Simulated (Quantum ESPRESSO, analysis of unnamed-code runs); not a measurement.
# Sr2SnO4 (Cmce):H_i (+1), modes by finite differences (Quantum ESPRESSO)

Aim: the highest vibrational modes at H_i in Sr2SnO4 (Cmce), charge +1, from forces under small displacements. Model: a cell of 56 host atoms with 1 H put in.

Calculated with Quantum ESPRESSO 7.5; Quantum ESPRESSO plane-wave DFT, PBEsol, GBRV 1.5 PBEsol potentials; relaxation and finite-displacement force constants of a defect supercell.

## (1) The starting structure

The cell holds 57 atoms: 16 Sr, 8 Sn, 32 O and 1 H. Cell: a = 13.691 Å, b = 8.157 Å, c = 13.635 Å, α = 73.0°, β = 34.7°, γ = 72.3°. It derives from Sr2SnO4. Nearest the centre at fractional (0.115, 0.513, 0.859): H57 at 0.01 Å, O42 at 1.02 Å, Sn17 at 1.09 Å, O28 at 2.15 Å, O52 at 2.27 Å, O45 at 2.36 Å, O29 at 2.47 Å, Sr6 at 2.74 Å. The cell carries charge +1.

The host's cell was relaxed beforehand at this level; the supercell's shortest repeat is 8.2 Å, and it is sampled at the zone centre.

## (2) Relaxation

Harmonic modes want a structure without forces; the start is slightly displaced and has no symmetry.

pw.in

```
&CONTROL
  calculation = 'relax'
  prefix = 'pwscf'
  outdir = './tmp'
  pseudo_dir = './pseudo'
  tprnfor = .true.
  disk_io = 'low'
  nstep = 90
  forc_conv_thr = 0.00047
  etot_conv_thr = 0.0001
/
&SYSTEM
  ibrav = 0
  A = 13.69144481
  nat = 57
  ntyp = 4
  ecutwfc = 45
  ecutrho = 360
  nbnd = 240
  occupations = 'smearing'
  smearing = 'fd'
  degauss = 0.00073499
  tot_charge = 1
  nosym = .true.
/
&ELECTRONS
  conv_thr = 6d-08
  electron_maxstep = 100
  mixing_beta = 0.5
/
&IONS
  ion_dynamics = 'bfgs'
/
ATOMIC_SPECIES
Sr    87.6200 sr_pbesol_v1.uspp.F.UPF
Sn   118.7100 sn_pbesol_v1.4.uspp.F.UPF
O     15.9990 o_pbesol_v1.2.uspp.F.UPF
H      1.0080 h_pbesol_v1.4.uspp.F.UPF
CELL_PARAMETERS alat
   0.0000000000    0.9046739016    0.4261046018
   0.4163768785    0.0000000000    0.4261046018
   0.4163768785    0.9046739016    0.0000000000
ATOMIC_POSITIONS alat
Sr     0.2081897891    0.5856515273    0.2191030438
Sr     0.4154011707    1.0371630543    0.2183169595
Sr     0.4164427724    1.0391294860    0.6449687351
Sr     0.6238855433    1.4905347894    0.6458989804
Sr     0.2083039305    0.3183302751    0.2066691719
Sr     0.4171386372    0.7702139357    0.2061998672
Sr     0.4142939491    0.7702738383    0.6307880630
Sr     0.6243077600    1.2226349917    0.6331030116
Sr     0.4165486110    0.3191448800    0.4296983850
Sr     0.6239751395    0.7716334912    0.4325798216
Sr     0.2065120613    0.7711632133    0.4313836425
Sr     0.4154907369    1.2251858721    0.4315709687
Sr     0.4163412486    0.5862931399    0.4191141425
Sr     0.6244429399    1.0377821973    0.4198233980
Sr     0.2068462991    1.0377445929    0.4212422128
Sr     0.4146818660    1.4909396443    0.4198842816
Sn     0.2074856605    0.0021916057    0.2138874133
Sn     0.4150629680    0.4524185889    0.2136841074
Sn    -0.0002068249    0.4530851300    0.2129794262
Sn     0.2089194588    0.9062499105    0.2123120624
Sn     0.0002225535   -0.0005075880    0.0001394320
Sn     0.2068877790    0.4517022827   -0.0002149473
Sn     0.2091731022    0.4535916270    0.4246545782
Sn     0.4155062885    0.9053826326    0.4239217571
O      0.2076810021    0.7562423396    0.1902332897
O      0.4171321720    1.2083273888    0.1884523335
O      0.4161027708    1.2103550157    0.6144918044
O      0.6242326132    1.6614091140    0.6148284246
O      0.2079722997    0.1471044331    0.2372358432
O      0.4158909022    0.6019395077    0.2379639731
O      0.4163504274    0.6013941890    0.6629807151
O      0.6257180007    1.0529929629    0.6639922065
O      0.4149626086    0.1487047908    0.4000588831
O      0.6223354630    0.6003283505    0.4009224989
O      0.2083681713    0.6031212262    0.4009972220
O      0.4156933017    1.0532239138    0.4024485697
O      0.4161836125    0.7561233127    0.4510703673
O      0.6251349154    1.2075534065    0.4502140177
O      0.2082270986    1.2075306089    0.4505854399
O      0.4154369231    1.6620877980    0.4505119343
O      0.3123805008    0.4323568055    0.3194485054
O      0.5182824179    0.8841017307    0.3199759694
O      0.1017622155    0.8862687949    0.3176654723
O      0.3131117224    1.3367519177    0.3204318942
O      0.1042376865    0.0176489121    0.1078946861
O      0.3138621567    0.4715974861    0.1062260547
O      0.3121075127    0.4706012281    0.5338343360
O      0.5198763195    0.9239504482    0.5317616367
O      0.3115967491    0.8839414287    0.3209556646
O      0.5203022837    1.3387364621    0.3195930494
O      0.5197103272    1.3373203147    0.7450692781
O      0.7286682572    1.7896040408    0.7453544664
O      0.5189607666    0.4707856204    0.5344428957
O      0.7279241513    0.9228516927    0.5330003183
O      0.3138244306    0.9224135389    0.5324023009
O      0.5197786374    1.3744141536    0.5334359192
H      0.5712042533    0.8819426284    0.2668091042
K_POINTS gamma
```

Run with:

```bash
$ OMP_NUM_THREADS=1 mpirun -n 4 pw.x -in pw.in > pw.out
```

The program printed:

```text
[shortened: banners, details of potentials and solvers, and blank lines are left out]
     gamma-point specific algorithms are used
     one sub-group per band group will be used
     scalapack distributed-memory algorithm (size of sub-group:  2*  2 procs)
     bravais-lattice index     =            0
     lattice parameter (alat)  =      25.8731  a.u.
     unit-cell volume          =    5559.9301 (a.u.)^3
     number of atoms/cell      =           57
     number of atomic types    =            4
     number of electrons       =       464.00
     number of Kohn-Sham states=          240
     kinetic-energy cutoff     =      45.0000  Ry
     charge density cutoff     =     360.0000  Ry
     scf convergence threshold =      6.0E-08
     mixing beta               =       0.5000
     number of iterations used =            8  plain     mixing
     energy convergence thresh.=      1.0E-04
     force convergence thresh. =      4.7E-04
     Exchange-correlation= SLA  PW   PSX  PSC
                           (   1   4  10   8   0   0   0)
     nstep                     =           90
     crystal axes: (cart. coord. in units of alat)
               a(1) = (   0.000000   0.904674   0.426105 )
               a(2) = (   0.416377   0.000000   0.426105 )
               a(3) = (   0.416377   0.904674   0.000000 )
     PseudoPot. # 1 for Sr read from file:
     sr_pbesol_v1.uspp.F.UPF
     Pseudo is Ultrasoft + core correction, Zval = 10.0
[...]
PseudoPot. # 2 for Sn read from file:
     sn_pbesol_v1.4.uspp.F.UPF
     Pseudo is Ultrasoft + core correction, Zval = 14.0
[...]
PseudoPot. # 3 for O  read from file:
     o_pbesol_v1.2.uspp.F.UPF
     Pseudo is Ultrasoft + core correction, Zval =  6.0
[...]
PseudoPot. # 4 for H  read from file:
     h_pbesol_v1.4.uspp.F.UPF
     Pseudo is Ultrasoft, Zval =  1.0
     atomic species   valence    mass     pseudopotential
     Sr               10.00    87.62000     Sr( 1.00)
     Sn               14.00   118.71000     Sn( 1.00)
     O                 6.00    15.99900     O ( 1.00)
     H                 1.00     1.00800     H ( 1.00)
     No symmetry found
     site n.     atom                  positions (alat units)
         1        Sr     tau(   1) = (   0.2081898   0.5856515   0.2191030  )
         2        Sr     tau(   2) = (   0.4154012   1.0371631   0.2183170  )
         3        Sr     tau(   3) = (   0.4164428   1.0391295   0.6449687  )
         4        Sr     tau(   4) = (   0.6238855   1.4905348   0.6458990  )
[...]
number of k points=     1  Fermi-Dirac smearing, width (Ry)=  0.0007
                       cart. coord. in units 2pi/alat
        k(    1) = (   0.0000000   0.0000000   0.0000000), wk =   2.0000000
     Dense  grid:   320700 G-vectors     FFT dimensions: ( 160,  96, 160)
     Smooth grid:   113272 G-vectors     FFT dimensions: ( 120,  72, 120)
     Check: negative core charge=   -0.000002
     starting charge     456.5073, renormalised to     464.0000
     Self-consistent Calculation
     iteration #  1     ecut=    45.00 Ry     beta= 0.50
     total energy              =   -3424.67675721 Ry
     estimated scf accuracy    <      14.76553343 Ry
     iteration #  2     ecut=    45.00 Ry     beta= 0.50
     total energy              =   -3429.33606350 Ry
     estimated scf accuracy    <       4.47052694 Ry
     iteration #  3     ecut=    45.00 Ry     beta= 0.50
     total energy              =   -3429.90874791 Ry
     estimated scf accuracy    <       0.25664855 Ry
[...]
c_bands:  1 eigenvalues not converged
[...]
estimated scf accuracy    <       0.00003962 Ry
[... 623 further cycles ...]
     iteration #  5     ecut=    45.00 Ry     beta= 0.50
     total energy              =   -3430.87459703 Ry
     estimated scf accuracy    <       0.00000002 Ry
     iteration #  6     ecut=    45.00 Ry     beta= 0.50
     total energy              =   -3430.87459704 Ry
     estimated scf accuracy    <          1.4E-09 Ry
     iteration #  7     ecut=    45.00 Ry     beta= 0.50
     End of self-consistent calculation
          k = 0.0000 0.0000 0.0000 ( 14181 PWs)   bands (ev):
   -23.7562 -23.6954 -23.6728 -23.6523 -23.6458 -23.6264 -23.6081 -23.6032
   -23.5936 -23.5781 -23.5248 -23.5082 -23.5002 -23.4847 -23.4797 -23.4619
   -12.0444 -11.9333 -11.8655 -11.7790 -11.7758 -11.6911 -11.5805 -11.5307
   -11.4756 -11.4385 -11.4206 -11.3444 -11.3312 -11.2931 -11.2735 -11.2109
[...]
the Fermi energy is     9.3831 ev
!    total energy              =   -3430.87459704 Ry
     estimated scf accuracy    <          4.9E-10 Ry
     smearing contrib. (-TS)   =       0.00000000 Ry
     internal energy E=F+TS    =   -3430.87459704 Ry
     The total energy is F=E-TS. E is the sum of the following terms:
     one-electron contribution =   -1078.43026211 Ry
     hartree contribution      =     839.62821162 Ry
     xc contribution           =    -866.75902350 Ry
     ewald contribution        =   -2325.31352304 Ry
     convergence has been achieved in   7 iterations
     Forces acting on atoms (cartesian axes, Ry/au):
     atom    1 type  1   force =     0.00004758   -0.00007306   -0.00028985
     atom    2 type  1   force =    -0.00008458    0.00009361    0.00014115
     atom    3 type  1   force =    -0.00008866    0.00010952   -0.00008489
     atom    4 type  1   force =    -0.00008321   -0.00024107    0.00016615
[...]
Total force =     0.001882     Total SCF correction =     0.000074
     Energy error            =      7.1E-06 Ry
     Gradient error          =      4.8E-04 Ry/Bohr
     number of scf cycles    =  78
     number of bfgs steps    =  76
     energy             old  =   -3430.8745899543 Ry
     energy             new  =   -3430.8745970365 Ry
     CASE: energy            _new < energy            _old
     new trust radius        =       0.0042829271 bohr
     new conv_thr            =       0.0000000006 Ry
ATOMIC_POSITIONS (alat)
Sr               0.2015877950        0.5854293429        0.2213620702
Sr               0.4163553133        1.0424375052        0.2185485202
Sr               0.4227413779        1.0411319499        0.6455862716
Sr               0.6199329258        1.4809867668        0.6459361999
[...]
Check: negative core charge=   -0.000002
     Self-consistent Calculation
     iteration #  1     ecut=    45.00 Ry     beta= 0.50
     total energy              =   -3430.87460184 Ry
     estimated scf accuracy    <       0.00001683 Ry
     iteration #  2     ecut=    45.00 Ry     beta= 0.50
     total energy              =   -3430.87460292 Ry
     estimated scf accuracy    <       0.00000221 Ry
     iteration #  3     ecut=    45.00 Ry     beta= 0.50
     total energy              =   -3430.87460326 Ry
     estimated scf accuracy    <       0.00000071 Ry
[...]
estimated scf accuracy    <       0.00000006 Ry
     iteration #  5     ecut=    45.00 Ry     beta= 0.50
     total energy              =   -3430.87460341 Ry
     estimated scf accuracy    <       0.00000002 Ry
     iteration #  6     ecut=    45.00 Ry     beta= 0.50
     total energy              =   -3430.87460341 Ry
     estimated scf accuracy    <          1.6E-09 Ry
     iteration #  7     ecut=    45.00 Ry     beta= 0.50
     End of self-consistent calculation
          k = 0.0000 0.0000 0.0000 ( 14181 PWs)   bands (ev):
   -23.7565 -23.6954 -23.6721 -23.6514 -23.6454 -23.6260 -23.6082 -23.6032
   -23.5934 -23.5785 -23.5246 -23.5087 -23.5003 -23.4845 -23.4792 -23.4624
   -12.0447 -11.9345 -11.8660 -11.7794 -11.7764 -11.6913 -11.5808 -11.5310
   -11.4757 -11.4394 -11.4211 -11.3455 -11.3313 -11.2929 -11.2734 -11.2108
[...]
the Fermi energy is     9.3835 ev
!    total energy              =   -3430.87460341 Ry
     estimated scf accuracy    <          5.3E-10 Ry
     smearing contrib. (-TS)   =       0.00000000 Ry
     internal energy E=F+TS    =   -3430.87460341 Ry
     The total energy is F=E-TS. E is the sum of the following terms:
     one-electron contribution =   -1078.32356606 Ry
     hartree contribution      =     839.57190953 Ry
     xc contribution           =    -866.75783522 Ry
     ewald contribution        =   -2325.36511166 Ry
     convergence has been achieved in   7 iterations
     Forces acting on atoms (cartesian axes, Ry/au):
     atom    1 type  1   force =     0.00005076   -0.00015131   -0.00022006
     atom    2 type  1   force =    -0.00011333    0.00007864    0.00010088
     atom    3 type  1   force =    -0.00007933    0.00010646   -0.00007303
     atom    4 type  1   force =    -0.00011340   -0.00013523    0.00021088
[...]
Total force =     0.001748     Total SCF correction =     0.000080
     Energy error            =      6.4E-06 Ry
     Gradient error          =      4.3E-04 Ry/Bohr
     bfgs converged in  79 scf cycles and  77 bfgs steps
     (criteria: energy <  1.0E-04 Ry, force <  4.7E-04 Ry/Bohr)
     End of BFGS Geometry Optimization
     Final energy             =   -3430.8746034098 Ry
Begin final coordinates
ATOMIC_POSITIONS (alat)
Sr               0.2015877950        0.5854293429        0.2213620702
Sr               0.4163553133        1.0424375052        0.2185485202
Sr               0.4227413779        1.0411319499        0.6455862716
Sr               0.6199329258        1.4809867668        0.6459361999
[...]
End final coordinates
   JOB DONE.
```

It took 75 min on 4 MPI ranks of Arm Neoverse V1, shared host; peak memory 1.9 GiB.

Relaxation path (22 of 79):

```csv
step,energy less that of the first step (eV)
0,0.0000
4,-8.5579
7,-9.6080
11,-10.8511
15,-11.1427
19,-11.2170
22,-11.2388
26,-11.2667
30,-11.3024
33,-11.3460
37,-11.4389
41,-11.6617
45,-11.7887
48,-11.8311
52,-11.8543
56,-11.8615
59,-11.8640
63,-11.8661
67,-11.8671
71,-11.8679
74,-11.8683
78,-11.8687
```

The atoms that moved most (Å):

```csv
atom,dx,dy,dz,length
H57,0.220,-1.687,-0.201,1.713
O29,-0.268,0.123,0.033,0.297
O37,-0.267,0.032,0.013,0.269
O42,0.067,-0.257,-0.041,0.269
O41,0.008,0.240,0.008,0.240
O49,0.018,0.232,-0.031,0.235
O36,0.224,-0.021,0.012,0.225
O30,0.205,0.036,-0.074,0.221
```

First to last step the energy falls by 11.869 eV; the largest move, 1.71 Å, is that of H57.

## (3) Displaced atoms

Forces at +u and −u give one row of force constants by a central difference; the threshold is tighter, since small differences of forces are read.

4 atoms, the light atom and those nearest to it (Sn17, O28, O42 and H57) are moved by ±0.015 Å along x, y and z, one at a time: 24 runs. The first:

pw.in

```
&CONTROL
  calculation = 'scf'
  prefix = 'pwscf'
  outdir = './tmp'
  pseudo_dir = './pseudo'
  tprnfor = .true.
  disk_io = 'low'
/
&SYSTEM
  ibrav = 0
  A = 13.69144481
  nat = 57
  ntyp = 4
  ecutwfc = 45
  ecutrho = 360
  nbnd = 240
  occupations = 'smearing'
  smearing = 'fd'
  degauss = 0.00073499
  tot_charge = 1
  nosym = .true.
/
&ELECTRONS
  conv_thr = 1d-09
  electron_maxstep = 100
  mixing_beta = 0.5
  startingpot = 'file'
  startingwfc = 'file'
/
ATOMIC_SPECIES
Sr    87.6200 sr_pbesol_v1.uspp.F.UPF
Sn   118.7100 sn_pbesol_v1.4.uspp.F.UPF
O     15.9990 o_pbesol_v1.2.uspp.F.UPF
H      1.0080 h_pbesol_v1.4.uspp.F.UPF
CELL_PARAMETERS alat
   0.0000000000    0.9046739016    0.4261046018
   0.4163768785    0.0000000000    0.4261046018
   0.4163768785    0.9046739016    0.0000000000
ATOMIC_POSITIONS alat
Sr     0.2015877950    0.5854293429    0.2213620702
Sr     0.4163553133    1.0424375052    0.2185485202
[... 14 atom lines left out ...]
Sn     0.2084012916    0.0136231391    0.2137363221
[... 10 atom lines left out ...]
O      0.6345589385    1.6593487603    0.6228918219
[... 13 atom lines left out ...]
O      0.5231462506    0.8653343218    0.3169483513
[... 2 atom lines left out ...]
O      0.1038260572    0.0057111044    0.1082511156
[... 6 atom lines left out ...]
O      0.7280661394    1.8048339474    0.7434101660
[... 4 atom lines left out ...]
H      0.5872803345    0.7587561083    0.2521126872
K_POINTS gamma
```

The program printed:

```text
[shortened: banners, details of potentials and solvers, and blank lines are left out]
[banner, memory and clock lines left out]
     gamma-point specific algorithms are used
     one sub-group per band group will be used
     bravais-lattice index     =            0
     lattice parameter (alat)  =      25.8731  a.u.
     unit-cell volume          =    5559.9301 (a.u.)^3
     number of atoms/cell      =           57
     number of atomic types    =            4
     number of electrons       =       464.00
     number of Kohn-Sham states=          240
     kinetic-energy cutoff     =      45.0000  Ry
     charge density cutoff     =     360.0000  Ry
     scf convergence threshold =      1.0E-09
     mixing beta               =       0.5000
     number of iterations used =            8  plain     mixing
     Exchange-correlation= SLA  PW   PSX  PSC
                           (   1   4  10   8   0   0   0)
     crystal axes: (cart. coord. in units of alat)
[...]
Check: negative core charge=   -0.000002
     The initial density is read from file :
     ./tmp/pwscf.save/charge-density
     Self-consistent Calculation
     iteration #  1     ecut=    45.00 Ry     beta= 0.50
     total energy              =   -3430.85970004 Ry
     estimated scf accuracy    <       0.08085353 Ry
     iteration #  2     ecut=    45.00 Ry     beta= 0.50
[...]
total energy              =   -3430.87437782 Ry
     estimated scf accuracy    <          3.7E-09 Ry
     iteration # 11     ecut=    45.00 Ry     beta= 0.50
[...]
k = 0.0000 0.0000 0.0000 ( 14181 PWs)   bands (ev):
   -23.7560 -23.7053 -23.6811 -23.6545 -23.6455 -23.6222 -23.6040 -23.5994
[...]
the Fermi energy is     9.3839 ev
!    total energy              =   -3430.87437782 Ry
     estimated scf accuracy    <          8.7E-10 Ry
[...]
convergence has been achieved in  11 iterations
     Forces acting on atoms (cartesian axes, Ry/au):
     atom    1 type  1   force =     0.00009185   -0.00015415   -0.00022592
[...]
Total force =     0.018317     Total SCF correction =     0.000070
```

Elapsed: 69 s, on 4 MPI ranks; peak memory 1.7 GiB.

Force on H57 when it is itself moved (eV/Å):

```csv
move,Fx,Fy,Fz
−x,0.2737,-0.0001,-0.2715
+x,-0.2879,0.0047,0.3111
−y,-0.0024,0.0490,0.0082
+y,0.0023,-0.0485,-0.0009
−z,-0.3107,0.0075,0.3957
+z,0.2724,-0.0019,-0.3592
```

The 24 runs took 26 min together.

## (4) The modes

The force constants among the moved atoms are symmetrised, corrected on the diagonal by the sum over all atoms, weighted by the masses and diagonalised.

Frequencies (cm⁻¹): 205, 216, 229, 240, 262, 313, 317, 375, 541, 787, 954, 3456.

The highest, neighbours within 1.3 cm⁻¹ together:

```csv
mode (cm⁻¹),modes,mostly on,share
3456,1,H57,0.94
954,1,H57,0.96
787,1,H57,0.97
541,1,O42,0.93
375,1,O28,0.95
317,1,O42,0.89
313,1,O42,0.79
262,1,Sn17,0.75
```

With one mass changed (modes that lie mostly on that atom and can be followed):

```csv
atom,new mass (u),mode (cm⁻¹),with the new mass (cm⁻¹),old over new
H57,2.014,3456,2518,1.373
H57,2.014,954,692,1.377
H57,2.014,787,565,1.392
```

## (5) Summary of results

- atoms displaced: 4
- highest modes: 3456, 954, 787, 541 cm⁻¹
- highest mode lies on: H57, share 0.94

What this shows: The highest mode lies at 3456 cm⁻¹, with a share of 0.94 on H57. In the relaxed cell the nearest neighbours of H57 are O28 at 1.00 Å, O42 at 1.92 Å and Sn17 at 2.30 Å. A mass of 2.01 u on H57 moves the 3456 cm⁻¹ mode to 2518 cm⁻¹, a ratio of 1.373 against 1.414 for the atom alone on a fixed wall. The host's spectrum isn't part of this session; modes inside it are discrete here only because the other atoms are held. The runs told in this session's steps took 1.7 h of wall time together, on 4 MPI ranks. Limits: harmonic modes at zero temperature, one cell at the zone centre, and PBEsol's own bond lengths, which move frequencies by a few per cent; hydrogen in a bridge or a short hydrogen bond is strongly anharmonic, and modes on the outer displaced atoms depend on the cut.

[Logs are printed without paths, hosts, clocks, repeated set-up lines and the standing remarks that a program may print on its own settings, such as how far it seeks lower states.]

[Hosts, paths, dates, database ids (printed as entryN), source tags and the programs' standing remarks are cut or masked in the printed files.]
